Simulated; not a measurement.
# 7Li NMR of paramagnetic LiVCuO4

How far does Cu shift the 7Li, 17O and 51V resonances of LiVCuO4 at 320 K?

Calculated with an electronic-structure code; DFT, PBEsol+U, plane-wave PAW, default files (PAW set soft_2), collinear spin, scalar-relativistic.

## Step 1: The structure

Symmetry: Imma, No. 74, orthorhombic system. The conventional cell has a = 5.662 Å, b = 5.809 Å, c = 8.758 Å, α = 90.00°, β = 90.00°, γ = 90.00°. Nearest to Cu lie 6 O at 1.98 to 2.42 Å. V has 4 O at 1.67 to 1.80 Å nearest. Nearest to O lie 1 V at 1.80 Å and 2 Cu at 1.98 Å and 1 Li at 2.18 Å. Nearest to O lie 1 V at 1.67 Å and 2 Li at 2.11 Å and 1 Cu at 2.42 Å. Li has 6 O at 2.11 to 2.18 Å nearest. Farther neighbours and most contacts between anions are not listed.

The cell is an entry of the Crystallography Open Database. The atoms were relaxed beforehand at this level of theory at fixed cell, with all moments parallel.

## Step 2: Saturated spin state

The hyperfine field is read from the state with all Cu moments parallel, which stands for the saturated paramagnet. A Hubbard U holds the open shell closer to the ion than the plain functional does, which changes how much spin reaches the ligands.

Contents of input.yaml:

```yaml
crystal:
  lattice:
    - [-2.831, 2.9045, 4.379]
    - [2.831, -2.9045, 4.379]
    - [2.831, 2.9045, -4.379]
  atoms:
    - { symbol: Cu, position: [0.0, 0.0, 0.0], spin: 1.0 }
    - { symbol: Cu, position: [0.5, 0.0, 0.5], spin: 1.0 }
    - { symbol: V, position: [0.8641653227, 0.6141653227, 0.25] }
    - { symbol: V, position: [0.1358346773, 0.3858346773, 0.75] }
    - { symbol: O, position: [0.2506802951, 0.7640485771, 0.0133682821] }
    - { symbol: O, position: [0.2506802951, 0.237312013, 0.4866317179] }
    - { symbol: O, position: [0.7493197049, 0.762687987, 0.5133682821] }
    - { symbol: O, position: [0.7493197049, 0.2359514229, 0.9866317179] }
    - { symbol: O, position: [0.7403079664, 0.7242597738, 0.0160481925] }
    - { symbol: O, position: [0.2082115813, 0.7242597738, 0.4839518075] }
    - { symbol: O, position: [0.2596920336, 0.2757402262, 0.9839518075] }
    - { symbol: O, position: [0.7917884187, 0.2757402262, 0.5160481925] }
    - { symbol: Li, position: [0.5, 0.5, 0.5] }
    - { symbol: Li, position: [0.5, 0.0, 0.0] }
magnetization:
  spin_polarized: true
kpoints:
  mp_grid: { grid: [6, 6, 6] }
scf:
  lower_state_search: "off"
  occupations: { method: fermi_dirac, width: 0.02 }
hamiltonian:
  xc: pbesol
  hubbard: [{ species: Cu, l: d, u_eff: 6 }]
output:
  efg:
    contact_densities: true
    quadrupole_moments_barn: { Cu: -0.22, V: -0.052, O: -0.02558, Li: -0.0401 }
  forces: false
  write_density: true
  write_potential: true
  elf: true
  volumetric_format: npy
```

Command:

```
dft run input.yaml --threads 4 --pin off --max-ram 8192MiB --backend cpu --events-out ev --progress --plain --runs-dir out
```

Numbers of over 12 decimals in the logs are rounded to 6 here.

The program printed:

```text
[a pick of lines, long numbers rounded; other set-up, energy and force rows are left out]
Functional definition: PBEsol
Crystal: 14 atoms, lattice volume = 144.028 Å³
Basis set: ecut = 420 eV, 2795 PW (Γ)
Symmetry: 8 space group operations
Magnetic group: BNS 74.554 (UNI 652), of the structure as read, at distance tolerance 5.2e-5 Å
k-points: 46 of 216
Functional: x = pbesol(κ = 0.804, μ = 0.123457), c = pbesol(β = 0.046)
SCF iter   1: F=—  HF=-23845.352704 eV  |F-HF|=—  |Δ(HF+E_count)|=         —  Δρ=1.03e-1 (↑3.41e-2 ↓1.03e-1)  dr2=1.54e1  dr2_m=3.26e0  M=1.007 μB ∫|m|=1.038 μB  β_m=0.30  ethr=3.10e-3  ⟨swp⟩=5.9  Hψ=22009  notcnv=0  defer=76
preconditioner: auto → Kerker (q_TF=auto, 2.639 Å⁻¹)  [metal: Δε(μ)=0.002 eV  Ē_g=10.818 eV  σ=0.020 eV  W_gap=0.03  n_scr=54 (ndim 8)  ℏωp=28.0 eV  f_vac=0.000  D(μ)=8.20/eV (n_scr^D=64)]
SCF iter   2: F=—  HF=-23843.162929 eV  |F-HF|=—  |Δ(HF+E_count)|=    2.19e0  Δρ=3.49e-2 (↑2.64e-2 ↓3.49e-2)  dr2=1.92e0  dr2_m=6.70e-1  M=1.523 μB ∫|m|=1.571 μB  β_m=0.30  ethr=3.10e-3  ⟨swp⟩=2.2  Hψ=13823  notcnv=0  defer=831
SCF iter   3: F=—  HF=-23843.300986 eV  |F-HF|=—  |Δ(HF+E_count)|=   1.38e-1  Δρ=2.17e-2 (↑1.84e-2 ↓2.17e-2)  dr2=9.94e-1  dr2_m=2.14e-1  M=1.875 μB ∫|m|=1.931 μB  β_m=0.30  ethr=1.62e-3  ⟨swp⟩=2.1  Hψ=8497  notcnv=0  defer=821
SCF iter   4: F=—  HF=-23843.607655 eV  |F-HF|=—  |Δ(HF+E_count)|=   3.07e-1  Δρ=1.27e-2 (↑1.03e-2 ↓1.27e-2)  dr2=2.53e-1  dr2_m=9.52e-2  M=1.999 μB ∫|m|=2.069 μB  β_m=1.00  ethr=8.42e-4  ⟨swp⟩=2.0  Hψ=9692  notcnv=0  defer=821
SCF iter   5: F=—  HF=-23843.942046 eV  |F-HF|=—  |Δ(HF+E_count)|=   3.34e-1  Δρ=1.09e-2 (↑4.07e-3 ↓1.09e-2)  dr2=2.29e-1  dr2_m=2.19e-2  M=2.000 μB ∫|m|=2.123 μB  β_m=1.00  ethr=2.14e-4  ⟨swp⟩=2.1  Hψ=11922  notcnv=0  defer=816
SCF iter   6: F=—  HF=-23844.049418 eV  |F-HF|=—  |Δ(HF+E_count)|=   1.07e-1  Δρ=3.98e-3 (↑1.93e-3 ↓3.98e-3)  dr2=6.27e-2  dr2_m=2.24e-3  M=2.000 μB ∫|m|=2.130 μB  β_m=1.00  ethr=1.94e-4  ⟨swp⟩=2.1  Hψ=9139  notcnv=0  defer=826
SCF iter   7: F=—  HF=-23844.141614 eV  |F-HF|=—  |Δ(HF+E_count)|=   9.22e-2  Δρ=1.68e-3 (↑1.68e-3 ↓1.57e-3)  dr2=1.58e-2  dr2_m=8.07e-4  M=2.000 μB ∫|m|=2.129 μB  β_m=0.30  ethr=5.32e-5  ⟨swp⟩=2.0  Hψ=10427  notcnv=0  defer=850
SCF iter   8: F=—  HF=-23844.215670 eV  |F-HF|=—  |Δ(HF+E_count)|=   7.41e-2  Δρ=3.56e-3 (↑1.45e-3 ↓3.56e-3)  dr2=3.00e-2  dr2_m=5.80e-3  M=2.000 μB ∫|m|=2.131 μB  β_m=0.65  ethr=1.33e-5  ⟨swp⟩=1.8  Hψ=7728  notcnv=0  defer=848
SCF iter   9: F=—  HF=-23844.304754 eV  |F-HF|=—  |Δ(HF+E_count)|=   8.91e-2  Δρ=4.37e-3 (↑1.97e-3 ↓4.37e-3)  dr2=3.09e-2  dr2_m=1.08e-2  M=2.000 μB ∫|m|=2.131 μB  β_m=0.82  ethr=1.33e-5  ⟨swp⟩=2.0  Hψ=12032  notcnv=0  defer=848
SCF iter  10: F=—  HF=-23844.351445 eV  |F-HF|=—  |Δ(HF+E_count)|=   4.67e-2  Δρ=5.51e-3 (↑1.97e-3 ↓5.51e-3)  dr2=6.73e-2  dr2_m=4.66e-3  M=2.000 μB ∫|m|=2.127 μB  β_m=0.72  ethr=1.33e-5  ⟨swp⟩=2.4  Hψ=13343  notcnv=0  defer=851
SCF iter  11: F=—  HF=-23844.334856 eV  |F-HF|=—  |Δ(HF+E_count)|=   1.66e-2  Δρ=5.71e-4 (↑5.29e-4 ↓5.71e-4)  dr2=3.22e-3  dr2_m=1.79e-5  M=2.000 μB ∫|m|=2.121 μB  β_m=0.80  ethr=1.33e-5  ⟨swp⟩=2.2  Hψ=12450  notcnv=0  defer=841
SCF iter  12: F=—  HF=-23844.334637 eV  |F-HF|=—  |Δ(HF+E_count)|=   2.19e-4  Δρ=7.84e-4 (↑4.92e-4 ↓7.84e-4)  dr2=2.36e-3  dr2_m=8.87e-5  M=2.000 μB ∫|m|=2.119 μB  β_m=0.85  ethr=2.73e-6  ⟨swp⟩=2.0  Hψ=10133  notcnv=0  defer=840
SCF iter  13: F=—  HF=-23844.334568 eV  |F-HF|=—  |Δ(HF+E_count)|=   6.87e-5  Δρ=4.11e-4 (↑3.62e-4 ↓4.11e-4)  dr2=9.91e-4  dr2_m=2.39e-5  M=2.000 μB ∫|m|=2.119 μB  β_m=0.85  ethr=2.00e-6  ⟨swp⟩=2.0  Hψ=9162  notcnv=0  defer=840
SCF iter  14: F=—  HF=-23844.334515 eV  |F-HF|=—  |Δ(HF+E_count)|=   5.27e-5  Δρ=2.73e-4 (↑2.73e-4 ↓2.58e-4)  dr2=3.79e-4  dr2_m=2.59e-6  M=2.000 μB ∫|m|=2.120 μB  β_m=0.70  ethr=8.40e-7  ⟨swp⟩=2.0  Hψ=10201  notcnv=0  defer=840
SCF iter  15: F=—  HF=-23844.334451 eV  |F-HF|=—  |Δ(HF+E_count)|=   6.44e-5  Δρ=9.55e-5 (↑9.29e-5 ↓9.55e-5)  dr2=6.93e-5  dr2_m=3.89e-7  M=2.000 μB ∫|m|=2.120 μB  β_m=0.85  ethr=3.21e-7  ⟨swp⟩=2.2  Hψ=8070  notcnv=0  defer=840
SCF iter  16: F=—  HF=-23844.334441 eV  |F-HF|=—  |Δ(HF+E_count)|=   1.04e-5  Δρ=4.13e-5 (↑3.46e-5 ↓4.13e-5)  dr2=1.20e-5  dr2_m=1.19e-7  M=2.000 μB ∫|m|=2.120 μB  β_m=0.89  ethr=5.87e-8  ⟨swp⟩=2.1  Hψ=8721  notcnv=0  defer=840
SCF iter  17: F=—  HF=-23844.334438 eV  |F-HF|=—  |Δ(HF+E_count)|=   2.31e-6  Δρ=1.36e-5 (↑1.00e-5 ↓1.36e-5)  dr2=9.53e-7  dr2_m=5.01e-8  M=2.000 μB ∫|m|=2.120 μB  β_m=0.89  ethr=1.02e-8  ⟨swp⟩=2.0  Hψ=8938  notcnv=0  defer=840
SCF iter  18: F=—  HF=-23844.334438 eV  |F-HF|=—  |Δ(HF+E_count)|=   4.16e-8  Δρ=1.01e-5 (↑5.00e-6 ↓1.01e-5)  dr2=4.54e-7  dr2_m=1.47e-8  M=2.000 μB ∫|m|=2.120 μB  β_m=0.94  ethr=8.07e-10  ⟨swp⟩=2.6  Hψ=9516  notcnv=0  defer=840
SCF iter  19: F=—  HF=-23844.334438 eV  |F-HF|=—  |Δ(HF+E_count)|=   1.56e-8  Δρ=8.67e-6 (↑4.28e-6 ↓8.67e-6)  dr2=1.93e-7  dr2_m=8.76e-9  M=2.000 μB ∫|m|=2.120 μB  β_m=0.76  ethr=3.84e-10  ⟨swp⟩=2.0  Hψ=9060  notcnv=0  defer=840
SCF iter  20: F=-23844.334438 eV  HF=-23844.334438 eV  |F-HF|=1.20e-9  |Δ(HF+E_count)|=   5.41e-8  Δρ=2.17e-6 (↑8.17e-7 ↓2.17e-6)  dr2=1.11e-8  dr2_m=1.48e-9  M=2.000 μB ∫|m|=2.120 μB  ethr=8.47e-11  ⟨swp⟩=8.5  Hψ=20835  notcnv=0
SCF 1 converged in 20 iterations: F = -23844.334438 eV  dr2 = 1.11e-8
SCF converged after 20 iterations
Magnetization: 2.0000 μB (60.0000 up, 58.0000 down)
Absolute magnetization: 2.0933 μB (∫|ρ↑−ρ↓|, with the PAW one-centre terms)
Per-site moments (μB) at R_I (Å): [(0.656985, 0.815056), (0.656985, 0.815056), (0.011579, 0.687360), (0.011579, 0.687360), (0.118926, 0.741964), (0.118926, 0.741964), (0.118926, 0.741964), (0.118926, 0.741964), (0.018032, 0.687360), (0.018032, 0.687360), (0.018032, 0.687360), (0.018032, 0.687360), (0.000186077, 0.869480), (0.000186077, 0.869480)]
Free energy (F): -23844.334438 eV
Fermi energy:    7.851431 eV
--- PAW observables at the nuclei: V_zz in 10²¹ V/m², potentials from the cell's mean, atoms counted from 1 ---
  atom   1  Cu V_zz =   -16.779083   η = 0.0320   by run symmetry: allowed   C_q = +89.2576 MHz
            electrostatic potential = -3753.211815 V   contact ρ = 147241.651431 e/Å³   contact ρ_s (e/Å³): all electrons -1.511883, valence +0.690530
  atom   2  Cu V_zz =   -16.779083   η = 0.0320   by run symmetry: allowed   C_q = +89.2576 MHz
            electrostatic potential = -3753.211815 V   contact ρ = 147241.651431 e/Å³   contact ρ_s (e/Å³): all electrons -1.511883, valence +0.690530
  atom   3  V  V_zz =    -1.579166   η = 0.0269   by run symmetry: allowed   C_q = +1.9856 MHz
            electrostatic potential = -2687.859309 V   contact ρ = 65856.161146 e/Å³   contact ρ_s (e/Å³): all electrons +0.122925, valence +0.148008
  atom   4  V  V_zz =    -1.579166   η = 0.0269   by run symmetry: allowed   C_q = +1.9856 MHz
            electrostatic potential = -2687.859309 V   contact ρ = 65856.161146 e/Å³   contact ρ_s (e/Å³): all electrons +0.122925, valence +0.148008
  atom   5  O  V_zz =    -4.017771   η = 0.6535   by run symmetry: allowed   C_q = +2.4851 MHz
            electrostatic potential = -621.777672 V   contact ρ = 2143.926672 e/Å³   contact ρ_s (e/Å³): all electrons +0.753987, valence +0.960790
  atom   6  O  V_zz =    -4.017771   η = 0.6535   by run symmetry: allowed   C_q = +2.4851 MHz
            electrostatic potential = -621.777672 V   contact ρ = 2143.926672 e/Å³   contact ρ_s (e/Å³): all electrons +0.753987, valence +0.960790
  atom   7  O  V_zz =    -4.017771   η = 0.6535   by run symmetry: allowed   C_q = +2.4851 MHz
            electrostatic potential = -621.777672 V   contact ρ = 2143.926672 e/Å³   contact ρ_s (e/Å³): all electrons +0.753987, valence +0.960790
  atom   8  O  V_zz =    -4.017771   η = 0.6535   by run symmetry: allowed   C_q = +2.4851 MHz
            electrostatic potential = -621.777672 V   contact ρ = 2143.926672 e/Å³   contact ρ_s (e/Å³): all electrons +0.753987, valence +0.960790
  atom   9  O  V_zz =    -1.552597   η = 0.8543   by run symmetry: allowed   C_q = +0.9603 MHz
            electrostatic potential = -622.292680 V   contact ρ = 2145.769190 e/Å³   contact ρ_s (e/Å³): all electrons -0.009897, valence +0.027036
  atom  10  O  V_zz =    -1.552597   η = 0.8543   by run symmetry: allowed   C_q = +0.9603 MHz
            electrostatic potential = -622.292680 V   contact ρ = 2145.769190 e/Å³   contact ρ_s (e/Å³): all electrons -0.009897, valence +0.027036
  atom  11  O  V_zz =    -1.552597   η = 0.8543   by run symmetry: allowed   C_q = +0.9603 MHz
            electrostatic potential = -622.292680 V   contact ρ = 2145.769190 e/Å³   contact ρ_s (e/Å³): all electrons -0.009897, valence +0.027036
  atom  12  O  V_zz =    -1.552597   η = 0.8543   by run symmetry: allowed   C_q = +0.9603 MHz
            electrostatic potential = -622.292680 V   contact ρ = 2145.769190 e/Å³   contact ρ_s (e/Å³): all electrons -0.009897, valence +0.027036
  atom  13  Li V_zz =    +0.124582   η = 0.0990   by run symmetry: allowed   C_q = -0.1208 MHz
            electrostatic potential = -170.455536 V   contact ρ = 92.895664 e/Å³   contact ρ_s (e/Å³): all electrons -0.000492, valence -0.000457
  atom  14  Li V_zz =    +0.124582   η = 0.0990   by run symmetry: allowed   C_q = -0.1208 MHz
            electrostatic potential = -170.455536 V   contact ρ = 92.895664 e/Å³   contact ρ_s (e/Å³): all electrons -0.000492, valence -0.000457
--- Band table (eV; the first three rows and the last of 92) ---
  k-point 0 ↑: bands = ["-104.5520", "-104.5508", "-62.5221", "-62.5096", "-62.4893", "-62.4879", "-61.1590", "-61.1581", "-56.7026", "-56.7002", "-35.3489", "-35.3313", "-30.8491", "-30.8358", "-30.7724", "-30.7619", "-30.6930", "-30.6882", "-10.8023", "-9.9586", "-9.8270", "-9.8135", "-9.3079", "-9.1881", "-9.1370", "-8.8163", "0.4425", "0.5008", "0.9199", "0.9747", "1.5110", "1.7841", "2.2172", "2.2902", "2.3401", [...]
  k-point 1 ↑: bands = ["-104.5518", "-104.5508", "-62.5213", "-62.5105", "-62.4893", "-62.4880", "-61.1590", "-61.1581", "-56.7024", "-56.7005", "-35.3476", "-35.3324", "-30.8483", "-30.8369", "-30.7715", "-30.7626", "-30.6925", "-30.6886", "-10.7079", "-10.0020", "-9.8754", "-9.8335", "-9.2829", "-9.1708", "-9.1459", "-8.8642", "0.4524", "0.5962", "0.8394", "1.0785", "1.5854", "1.7951", "2.1464", "2.2801", "2.3551" [...]
  k-point 2 ↑: bands = ["-104.5514", "-104.5508", "-62.5191", "-62.5128", "-62.4890", "-62.4883", "-61.1588", "-61.1583", "-56.7020", "-56.7013", "-35.3442", "-35.3355", "-30.8461", "-30.8396", "-30.7693", "-30.7643", "-30.6913", "-30.6893", "-10.4601", "-10.0637", "-9.9873", "-9.9211", "-9.2469", "-9.1728", "-9.1239", "-8.9699", "0.4770", "0.6690", "0.8493", "1.3265", "1.7459", "1.7751", "1.9268", "2.2310", "2.2364" [...]
  k-point 45 ↓: bands = ["-103.6799", "-103.6792", "-61.4265", "-61.4131", "-61.3929", "-61.3914", "-60.8224", "-60.8214", "-56.6844", "-56.6828", "-35.3480", "-35.3302", "-30.8342", "-30.8163", "-30.7467", "-30.7466", "-30.6760", "-30.6656", "-10.4129", "-9.7685", "-9.5858", "-9.4501", "-9.3537", "-9.1676", "-9.1599", "-8.7748", "0.7842", "1.2594", "1.9182", "2.3985", "2.5567", "2.5691", "2.7281", "3.0112", "3.0750" [...]
Occupation matrices written to <dir>
```

Elapsed: 29 s, on 4 threads of Arm Neoverse V2, shared host; peak memory 1.2 GiB.

The cell holds 2.00 μB on 2 Cu, so S = 0.50. The contact field is B = (2μ₀/3) μB ρ_s, 7.769 T for 1 e/Å³, and A_iso = γB/(2πS) sums over all ions. The valence part leaves out the polarisation of the shells that the files keep in the core (H has none; for Li and Na most or all inner electrons count as valence):

| site | atom | atoms in cell | links to Cu | field (T) | valence part (T) | A_iso (MHz) |
| --- | --- | --- | --- | --- | --- | --- |
| Li | 13 | 2 | 4 Cu through links of 82° (4) and 92° (4) | -0.00382 | -0.00355 | -0.127 |
| O(1) | 5 | 4 | bonded to 2 Cu at 1.98 Å | 5.86 | 7.46 | -67.7 |
| O(2) | 9 | 4 | bonded to 1 Cu at 2.42 Å | -0.0769 | 0.210 | 0.888 |
| V | 3 | 2 | 6 Cu through links of 124 to 128° (6) | 0.955 | 1.15 | 21.4 |

Spin density in the ac plane of the conventional cell at fractional y = 0.250, with atoms of V and O and Li within 0.2 Å of it.

Ten even steps from '_' (0.00 e/Å³) to '@' (0.24 e/Å³), each cell a mean:
```
____::==::..__________::--==..__
________________________________
________________________________
________________________________
________________________________
________________________________
________________________________
________________________________
________________________________
________________________________
________....________....________
____..--####..______==%%==::____
______..++++..______--**::..____
__________..__________..________
________________________________
________________________________
________________________________
________________________________
________________________________
________________________________
________________________________
________________________________
____..--________________::::____
____==@@==..________..::%%%%..__
```
Columns run along a (5.7 Å), rows up along c (8.8 Å), edges of the conventional cell, whose origin can differ from the input's. Atoms in or near the plane, at fractional coordinates: V at (0.50, 0.11), V at (0.00, 0.39), O at (0.26, 0.50), O at (0.74, 0.50), O at (0.76, 0.00), O at (0.24, 0.00), Li at (0.75, 0.75), Li at (0.25, 0.75).

[end of part 1 of 2]

[Logs are printed without paths, hosts, clocks, repeated set-up lines and the standing remarks that a program may print on its own settings, such as how far it seeks lower states.]

[Hosts, paths, dates, database ids (printed as entryN), source tags and the programs' standing remarks are cut or masked in the printed files.]
